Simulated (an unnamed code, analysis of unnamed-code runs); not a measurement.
**A hop of H in MgH2 (P4_2/mnm), charge 0**

How high is the barrier when H changes place in MgH2 (P4_2/mnm)? The case: V_H hop (2.5 Å), charge 0, in a cell of 72 host atoms with 1 H taken out.

Calculated with the unnamed code; plane-wave PAW DFT, r2SCAN; nudged elastic band between two relaxed defect structures.

Most raw output is cut from this account.

## (1) Starting point

The cell holds 71 atoms: 24 Mg and 47 H. Its edges and angles: a = 8.970 Å, b = 8.970 Å, c = 8.990 Å, α = 90.0°, β = 90.0°, γ = 90.0°. It derives from MgH2 (space group P4_2/mnm). Nearest the centre at fractional (0.500, 0.500, 0.500): H47 at 1.24 Å, Mg67 at 1.50 Å, Mg61 at 1.50 Å, H15 at 2.44 Å, H70 at 2.44 Å, H64 at 2.44 Å, H9 at 2.44 Å, Mg25 at 3.17 Å.

The cell's shortest repeat is 9.0 Å.

## (2) Relaxation of the start point, charge 0

The ends come first: from an unrelaxed start the top is counted from too high an energy, and the barrier comes out too low. Small random displacements break the symmetry of the ideal sites, so that the defect can distort if it gains by it. The cell holds an odd number of electrons, so the run is spin-polarised with the moment held at 1 μB.

q0_M1.start/input.yaml

```yaml
crystal:
  lattice:
    - [8.97000988, 0.0, 0.0]
    - [0.0, 8.97000988, 0.0]
    - [0.0, 0.0, 8.98962369]
  atoms:
    - { symbol: Mg, position: [0.25, 0.25, 0.16666667] }
    - { symbol: Mg, position: [0.0, 0.0, 0.0] }
    - { symbol: H, position: [0.34769609, 0.34769609, 0.0] }
    - { symbol: H, position: [0.40230391, 0.09769609, 0.16666667] }
    - { symbol: H, position: [0.15230391, 0.15230391, 0.0] }
    - { symbol: H, position: [0.09769609, 0.40230391, 0.16666667] }
    - { symbol: Mg, position: [0.25, 0.25, 0.5] }
    - { symbol: Mg, position: [0.0, 0.0, 0.33333333] }
[... 59 atom lines left out ...]
    - { symbol: H, position: [0.84769609, 0.84769609, 0.66666667] }
    - { symbol: H, position: [0.90230391, 0.59769609, 0.83333333] }
    - { symbol: H, position: [0.65230391, 0.65230391, 0.66666667] }
    - { symbol: H, position: [0.59769609, 0.90230391, 0.83333333] }
basis:
  ecutwfc: 500
  xc_grid: 2
hamiltonian:
  xc: r2scan
kpoints:
  mp_grid: { grid: [1, 1, 1] }
magnetization:
  spin_polarized: true
  initial_magnetization: 1
  spin_locking: { lock_magnetization: hard }
scf:
  occupations: { method: fixed }
  max_iter: 100
output:
  forces: true
relax:
  f_tol: 0.02
  max_steps: 70
  random_displacement: { amplitude: 0.03, seed: 8495 }
```

The run is started by

```bash
dft run input.yaml --threads 4 --pin off --max-ram 7536MiB --backend cpu --events-out ev --progress --plain --runs-dir out
```

Wall time 53 s (4 threads of Arm Neoverse V2, shared host); peak memory 1.5 GiB; 3.5 min of CPU time.

The steps of the relaxation:

```csv
step,energy less that of the first step (eV),largest force component (eV/Å)
1,0.0000,0.3206
2,-0.0291,0.3971
3,-0.1638,0.0103
4,-0.1638,0.0104
```

The atoms that moved most (Å, from the sites as typed, ahead of the random displacement, the mean shift of all atoms taken out):

```csv
atom,dx,dy,dz,length
H47,-0.019,0.013,0.000,0.023
H65,0.003,0.017,0.000,0.017
Mg61,0.000,-0.002,-0.017,0.017
H12,-0.016,-0.006,-0.001,0.017
Mg60,-0.016,0.001,0.001,0.016
Mg67,-0.001,-0.002,0.015,0.015
H22,0.004,-0.004,-0.012,0.014
Mg7,0.001,0.013,-0.002,0.013
```

Neighbours of H47 at the end:

```csv
atom,distance (Å)
Mg61,1.942
Mg67,1.942
Mg42,1.957
H15,2.738
H9,2.739
H64,2.742
H70,2.742
H52,2.754
H46,2.754
H44,2.755
H50,2.756
```

Read from the output:

- free energy: -46999.8369 eV
- total moment: 1 μB
- integral of the absolute spin density: 1.089 μB
- spin contamination: 0.002546
- r.m.s. move of the farther half of the atoms: 0.004910 Å
- largest move from the ideal geometry of this structure, a common shift of the far atoms taken out: 0.02561 Å

The relaxation gained 0.164 eV and ended with a largest force component of 0.010 eV/Å.

## (3) Relaxation of the end point, charge 0

The end point is relaxed in the same cell and settings, so that the two energies compare. Atoms more than 3.2 Å from the middle of the hop start where the first relaxation left them, the nearer ones on or close to their ideal places, with small random displacements.

q0_M1.end/input.yaml

```yaml
crystal:
  lattice:
    - [8.97000988, 0.0, 0.0]
    - [0.0, 8.97000988, 0.0]
    - [0.0, 0.0, 8.98962369]
  atoms:
    - { symbol: Mg, position: [0.24939589, 0.2494073, 0.16621478] }
    - { symbol: Mg, position: [0.0002782, -0.00066538, 0.00013201] }
[... 4 atom lines left out ...]
    - { symbol: Mg, position: [0.25, 0.25, 0.5] }
[... 1 atom line left out ...]
    - { symbol: H, position: [0.34769609, 0.34769609, 0.33333333] }
[... 5 atom lines left out ...]
    - { symbol: H, position: [0.34769609, 0.34769609, 0.66666667] }
[... 9 atom lines left out ...]
    - { symbol: Mg, position: [0.25, 0.75, 0.5] }
[... 16 atom lines left out ...]
    - { symbol: Mg, position: [0.75, 0.25, 0.5] }
[... 4 atom lines left out ...]
    - { symbol: H, position: [0.402214, 0.597786, 0.5] }
[... 5 atom lines left out ...]
    - { symbol: H, position: [0.59785254, 0.40224378, 0.83352573] }
[... 6 atom lines left out ...]
    - { symbol: Mg, position: [0.75, 0.75, 0.5] }
    - { symbol: Mg, position: [0.5, 0.5, 0.33333333] }
[... 2 atom lines left out ...]
    - { symbol: H, position: [0.65230391, 0.65230391, 0.33333333] }
[... 2 atom lines left out ...]
    - { symbol: Mg, position: [0.5, 0.5, 0.66666667] }
[... 2 atom lines left out ...]
    - { symbol: H, position: [0.65230391, 0.65230391, 0.66666667] }
    - { symbol: H, position: [0.5973946, 0.90259021, 0.83329431] }
basis:
  ecutwfc: 500
  xc_grid: 2
hamiltonian:
  xc: r2scan
kpoints:
  mp_grid: { grid: [1, 1, 1] }
magnetization:
  spin_polarized: true
  initial_magnetization: 1
  spin_locking: { lock_magnetization: hard }
scf:
  occupations: { method: fixed }
  max_iter: 100
output:
  forces: true
relax:
  f_tol: 0.02
  max_steps: 70
  random_displacement: { amplitude: 0.01, seed: 8495 }
```

Run time: 50 s. Hardware: 4 threads; peak memory 1.5 GiB; 3.3 min of CPU time.

Step by step:

```csv
step,energy less that of the first step (eV),largest force component (eV/Å)
1,0.0000,0.1374
2,-0.0088,0.1298
3,-0.0247,0.0040
4,-0.0247,0.0040
```

The atoms that moved most (Å, from the sites as typed, ahead of the random displacement):

```csv
atom,dx,dy,dz,length
H47,0.018,-0.018,0.000,0.025
H63,0.024,0.006,0.001,0.025
H10,-0.006,-0.024,0.001,0.025
H65,-0.003,-0.022,0.000,0.022
H12,0.021,0.005,0.001,0.021
Mg61,-0.001,0.000,-0.016,0.016
H58,-0.010,0.011,0.000,0.015
Mg67,0.000,0.000,0.015,0.015
```

Neighbours of H47 at the end:

```csv
atom,distance (Å)
Mg61,1.941
Mg67,1.941
Mg25,1.957
H64,2.738
H15,2.739
H9,2.739
H70,2.740
H28,2.753
H34,2.754
H27,2.754
H32,2.755
```

This step gave:

- free energy: -46999.8372 eV
- total moment: 1 μB
- integral of the absolute spin density: 1.089 μB
- spin contamination: 0.002543
- r.m.s. move of the farther half of the atoms: 0.004146 Å
- largest move from the ideal geometry of this structure, a common shift of the far atoms taken out: 0.02707 Å

The relaxation gained 0.025 eV and ended with a largest force component of 0.0040 eV/Å. The end lies within 1 meV of the start.

## (4) Nudged elastic band, charge 0

5 movable images are laid between the ends on straight lines. Each image feels the true force across the path and a spring force along it. The highest image is set to climb to the top of the path.

This step: plane-wave PAW DFT, r2SCAN; nudged elastic band between two relaxed defect structures.

q0_M1.neb/input.yaml

```yaml
crystal:
  lattice:
    - [8.97000988, 0.0, 0.0]
    - [0.0, 8.97000988, 0.0]
    - [0.0, 0.0, 8.98962369]
  atoms:
    - { symbol: Mg, position: [0.24943758, 0.24964662, 0.16641253] }
    - { symbol: Mg, position: [0.0003199, -0.00042605, 0.00032976] }
    - { symbol: H, position: [0.34773207, 0.34710835, 3.403e-05] }
    - { symbol: H, position: [0.40233855, 0.09774784, 0.1668134] }
    - { symbol: H, position: [0.15214899, 0.15221551, 9.62e-05] }
    - { symbol: H, position: [0.0972446, 0.40257909, 0.16673517] }
    - { symbol: Mg, position: [0.25007139, 0.25172966, 0.49998332] }
    - { symbol: Mg, position: [0.0002375, 4.777e-05, 0.33387691] }
    - { symbol: H, position: [0.34678202, 0.34841679, 0.33255193] }
    - { symbol: H, position: [0.40229254, 0.0986109, 0.50001225] }
    - { symbol: H, position: [0.15204314, 0.15294483, 0.33370586] }
    - { symbol: H, position: [0.0959522, 0.40194593, 0.50007502] }
    - { symbol: Mg, position: [0.24934726, 0.24975606, 0.83364521] }
    - { symbol: Mg, position: [0.00019532, 8.325e-05, 0.66688815] }
    - { symbol: H, position: [0.34675736, 0.34837404, 0.66750017] }
    - { symbol: H, position: [0.40212647, 0.09769309, 0.83354448] }
    - { symbol: H, position: [0.15225191, 0.15278614, 0.66639179] }
    - { symbol: H, position: [0.09716946, 0.40257494, 0.83340267] }
    - { symbol: Mg, position: [0.25080409, 0.74985722, 0.16685599] }
    - { symbol: Mg, position: [0.00021616, 0.50052887, 7.184e-05] }
    - { symbol: H, position: [0.3472391, 0.84828936, 9.713e-05] }
    - { symbol: H, position: [0.40277601, 0.59751822, 0.16549386] }
    - { symbol: H, position: [0.15221676, 0.65296907, 8.878e-05] }
    - { symbol: H, position: [0.09789241, 0.90216585, 0.16735265] }
    - { symbol: Mg, position: [0.25054478, 0.75021809, 0.5000739] }
    - { symbol: Mg, position: [-0.00016634, 0.50032545, 0.33339909] }
    - { symbol: H, position: [0.34858823, 0.84730862, 0.33375152] }
    - { symbol: H, position: [0.15335078, 0.65185005, 0.33381911] }
    - { symbol: H, position: [0.09797891, 0.90222765, 0.50032856] }
    - { symbol: Mg, position: [0.25069089, 0.74984607, 0.83328913] }
    - { symbol: Mg, position: [-0.00032326, 0.50037044, 0.66670046] }
    - { symbol: H, position: [0.34829805, 0.84743133, 0.6664851] }
    - { symbol: H, position: [0.40290435, 0.59781177, 0.83472821] }
    - { symbol: H, position: [0.15334079, 0.65178633, 0.66639171] }
    - { symbol: H, position: [0.09788144, 0.90224706, 0.83322233] }
    - { symbol: Mg, position: [0.75093689, 0.24992353, 0.16677615] }
    - { symbol: Mg, position: [0.49994912, 0.00040369, 0.00014709] }
    - { symbol: H, position: [0.84776406, 0.34776757, 0.00027917] }
    - { symbol: H, position: [0.90306967, 0.0976466, 0.16685413] }
    - { symbol: H, position: [0.65287757, 0.15254394, 0.00033066] }
    - { symbol: H, position: [0.59801902, 0.40229801, 0.16667076] }
    - { symbol: Mg, position: [0.75028902, 0.25024755, 0.50036721] }
    - { symbol: Mg, position: [0.50044694, 0.00090995, 0.3333688] }
    - { symbol: H, position: [0.84725146, 0.34801249, 0.33356591] }
    - { symbol: H, position: [0.90248156, 0.09791482, 0.50038505] }
    - { symbol: H, position: [0.6528497, 0.15302373, 0.33340224] }
    - { symbol: H, position: [0.59560314, 0.40409918, 0.50014949] }
    - { symbol: Mg, position: [0.75060611, 0.24999219, 0.8338973] }
    - { symbol: Mg, position: [0.50005345, 0.00089219, 0.66692054] }
    - { symbol: H, position: [0.84705297, 0.34808575, 0.66718728] }
    - { symbol: H, position: [0.90271843, 0.09746342, 0.83381979] }
    - { symbol: H, position: [0.65246918, 0.15320214, 0.66727924] }
    - { symbol: H, position: [0.59789423, 0.40248311, 0.83372348] }
    - { symbol: Mg, position: [0.75041464, 0.75065138, 0.16682013] }
    - { symbol: Mg, position: [0.50051247, 0.49986202, 0.00013222] }
    - { symbol: H, position: [0.84779985, 0.84790931, 0.0003037] }
    - { symbol: H, position: [0.90254694, 0.59801054, 0.16688139] }
    - { symbol: H, position: [0.65341959, 0.65232254, 0.00027729] }
    - { symbol: H, position: [0.59742576, 0.90279678, 0.16671383] }
    - { symbol: Mg, position: [0.74823779, 0.75038788, 0.50031845] }
    - { symbol: Mg, position: [0.50003, 0.50002816, 0.33163386] }
    - { symbol: H, position: [0.84691817, 0.84848986, 0.33404736] }
    - { symbol: H, position: [0.90174613, 0.59820917, 0.50000975] }
    - { symbol: H, position: [0.6514485, 0.65355436, 0.33299473] }
    - { symbol: H, position: [0.59809093, 0.90451128, 0.50023853] }
    - { symbol: Mg, position: [0.75035484, 0.75061006, 0.83381093] }
    - { symbol: Mg, position: [0.49987655, 0.50011789, 0.66855363] }
    - { symbol: H, position: [0.8472987, 0.84810492, 0.66659626] }
    - { symbol: H, position: [0.90251016, 0.59789229, 0.83342479] }
    - { symbol: H, position: [0.65154917, 0.6534707, 0.66754801] }
    - { symbol: H, position: [0.5974363, 0.90282954, 0.83349206] }
basis:
  ecutwfc: 500
  xc_grid: 2
hamiltonian:
  xc: r2scan
kpoints:
  mp_grid: { grid: [1, 1, 1] }
magnetization:
  spin_polarized: true
  initial_magnetization: 1
  spin_locking: { lock_magnetization: hard }
scf:
  occupations: { method: fixed }
  max_iter: 100
output:
  forces: true
neb:
  images: 5
  f_tol: 0.05
  climbing: true
  initial_path: linear
  max_iterations: 45
  order_check: true
  final_atoms:
    - { symbol: Mg, position: [0.24958685, 0.24974131, 0.1666515] }
    - { symbol: Mg, position: [-0.00039616, 0.00065952, 0.00024208] }
[... 4 atom lines left out ...]
    - { symbol: Mg, position: [0.25155742, 0.25012931, 0.50011788] }
[... 1 atom line left out ...]
    - { symbol: H, position: [0.34839276, 0.34692091, 0.33285783] }
[... 5 atom lines left out ...]
    - { symbol: H, position: [0.34839694, 0.34689957, 0.66738429] }
[... 9 atom lines left out ...]
    - { symbol: Mg, position: [0.24996915, 0.75034027, 0.50013378] }
[... 15 atom lines left out ...]
    - { symbol: H, position: [0.59744066, 0.40281178, 0.16568593] }
    - { symbol: Mg, position: [0.74995978, 0.25031208, 0.50025214] }
[... 4 atom lines left out ...]
    - { symbol: H, position: [0.40424039, 0.59599417, 0.50015028] }
[... 12 atom lines left out ...]
    - { symbol: Mg, position: [0.75007094, 0.74877295, 0.50022844] }
    - { symbol: Mg, position: [0.49996238, 0.50021987, 0.33179816] }
[... 2 atom lines left out ...]
    - { symbol: H, position: [0.65330834, 0.65178248, 0.3330284] }
[... 2 atom lines left out ...]
    - { symbol: Mg, position: [0.4999868, 0.50023787, 0.66855449] }
[... 2 atom lines left out ...]
    - { symbol: H, position: [0.65337152, 0.65181602, 0.66746855] }
    - { symbol: H, position: [0.5976386, 0.90259463, 0.83346947] }
```

Wall time 19 min (4 threads); peak memory 4.2 GiB.

The path, image by image:

```csv
image,path (Å),energy (eV),"H47: x, y, z (Å)"
0,0.000,0.0000,"5.343, 3.625, 4.496"
1,0.437,0.2406,"5.077, 3.895, 4.497"
2,0.874,0.8222,"4.779, 4.193, 4.497"
3,1.312,1.2358,"4.485, 4.487, 4.496"
4,1.749,0.8230,"4.192, 4.781, 4.497"
5,2.185,0.2414,"3.894, 5.079, 4.497"
6,2.622,-0.0003,"3.626, 5.346, 4.496"
```

Numbers from this step:

```yaml
free_energy: -46998.6011 eV
total_moment: 1 μB
integral_of_the_absolute_spin_density: 1.151 μB
spin_contamination: 0.009027
barrier_forward: 1.236 eV
barrier_backward: 1.236 eV
end_less_start: -2.68e-4 eV
hop_length: 2.431 Å
```

Track of the atom that was set to move:

```csv
image,x (Å),y (Å),z (Å),nearest neighbour,distance (Å)
0,5.343,3.625,4.496,Mg,1.942
1,5.077,3.895,4.497,Mg,1.825
2,4.779,4.193,4.497,Mg,1.713
3,4.485,4.487,4.496,Mg,1.676
4,4.192,4.781,4.497,Mg,1.713
5,3.894,5.079,4.496,Mg,1.825
6,3.626,5.346,4.496,Mg,1.941
```

The band met its tolerance of 0.05 eV/Å after 5 iterations, with image 3 on top (the start counts as 0). H47, which moves farthest between the ends, has 3 Mg at 1.94 Å nearest at the start and 2 Mg at 1.68 Å at the top.

## (5) Single point at the start point, r2SCAN, denser k-mesh

Three single points on a mesh of more k-points (start, top, end) test the sampling. The start is shown; top and end are run alike.

This step: plane-wave PAW DFT, r2SCAN; single point of a defect supercell on a structure of the r2SCAN path.

q0_M1.start.mesh/input.yaml

```yaml
crystal:
  lattice:
    - [8.97000988, 0.0, 0.0]
    - [0.0, 8.97000988, 0.0]
    - [0.0, 0.0, 8.98962369]
  atoms:
    - { symbol: Mg, position: [0.24943758, 0.24964662, 0.16641253] }
    - { symbol: Mg, position: [0.0003199, -0.00042605, 0.00032976] }
[... 4 atom lines left out ...]
    - { symbol: Mg, position: [0.25007139, 0.25172966, 0.49998332] }
[... 1 atom line left out ...]
    - { symbol: H, position: [0.34678202, 0.34841679, 0.33255193] }
[... 5 atom lines left out ...]
    - { symbol: H, position: [0.34675736, 0.34837404, 0.66750017] }
[... 9 atom lines left out ...]
    - { symbol: Mg, position: [0.25054478, 0.75021809, 0.5000739] }
[... 15 atom lines left out ...]
    - { symbol: H, position: [0.59801902, 0.40229801, 0.16667076] }
    - { symbol: Mg, position: [0.75028902, 0.25024755, 0.50036721] }
[... 4 atom lines left out ...]
    - { symbol: H, position: [0.59560314, 0.40409918, 0.50014949] }
[... 12 atom lines left out ...]
    - { symbol: Mg, position: [0.74823779, 0.75038788, 0.50031845] }
    - { symbol: Mg, position: [0.50003, 0.50002816, 0.33163386] }
[... 2 atom lines left out ...]
    - { symbol: H, position: [0.6514485, 0.65355436, 0.33299473] }
[... 2 atom lines left out ...]
    - { symbol: Mg, position: [0.49987655, 0.50011789, 0.66855363] }
[... 2 atom lines left out ...]
    - { symbol: H, position: [0.65154917, 0.6534707, 0.66754801] }
    - { symbol: H, position: [0.5974363, 0.90282954, 0.83349206] }
basis:
  ecutwfc: 500
  xc_grid: 2
hamiltonian:
  xc: r2scan
kpoints:
  mp_grid: { grid: [2, 2, 2], shift: [0.5, 0.5, 0.5] }
magnetization:
  spin_polarized: true
  initial_magnetization: 1
  spin_locking: { lock_magnetization: hard }
scf:
  occupations: { method: fixed }
  max_iter: 100
output:
  forces: true
  eigenvalues: true
checkpoint:
  write: "../q0_M1.start.mesh.run"
  compress: false
  write_wavefunctions: false
  write_every: 100000
```

Run time: 1.8 min. Hardware: 4 threads; peak memory 4.3 GiB.

This step gave:

| Quantity | Value |
| --- | --- |
| free energy | -47000.8519 eV |
| total moment | 1 μB |
| integral of the absolute spin density | 1.068 μB |
| spin contamination | 0.002509 |

## (6) Barrier from single points, r2SCAN, denser k-mesh

Analysis of the runs above: barrier from r2SCAN single points on the r2SCAN path.

It gives:

```yaml
barrier_forward: 1.187 eV
barrier_backward: 1.187 eV
end_less_start: -1.87e-4 eV
```

This gives 1.187 eV against the band's 1.236 eV (backward 1.187 against 1.236 eV), so the sampling was enough for this path.

(Part 1 of 2 ends here.)

[Logs are printed without paths, hosts, clocks, repeated set-up lines and the standing remarks that a program may print on its own settings, such as how far it seeks lower states.]

[Hosts, paths, dates, database ids (printed as entryN), source tags and the programs' standing remarks are cut or masked in the printed files.]
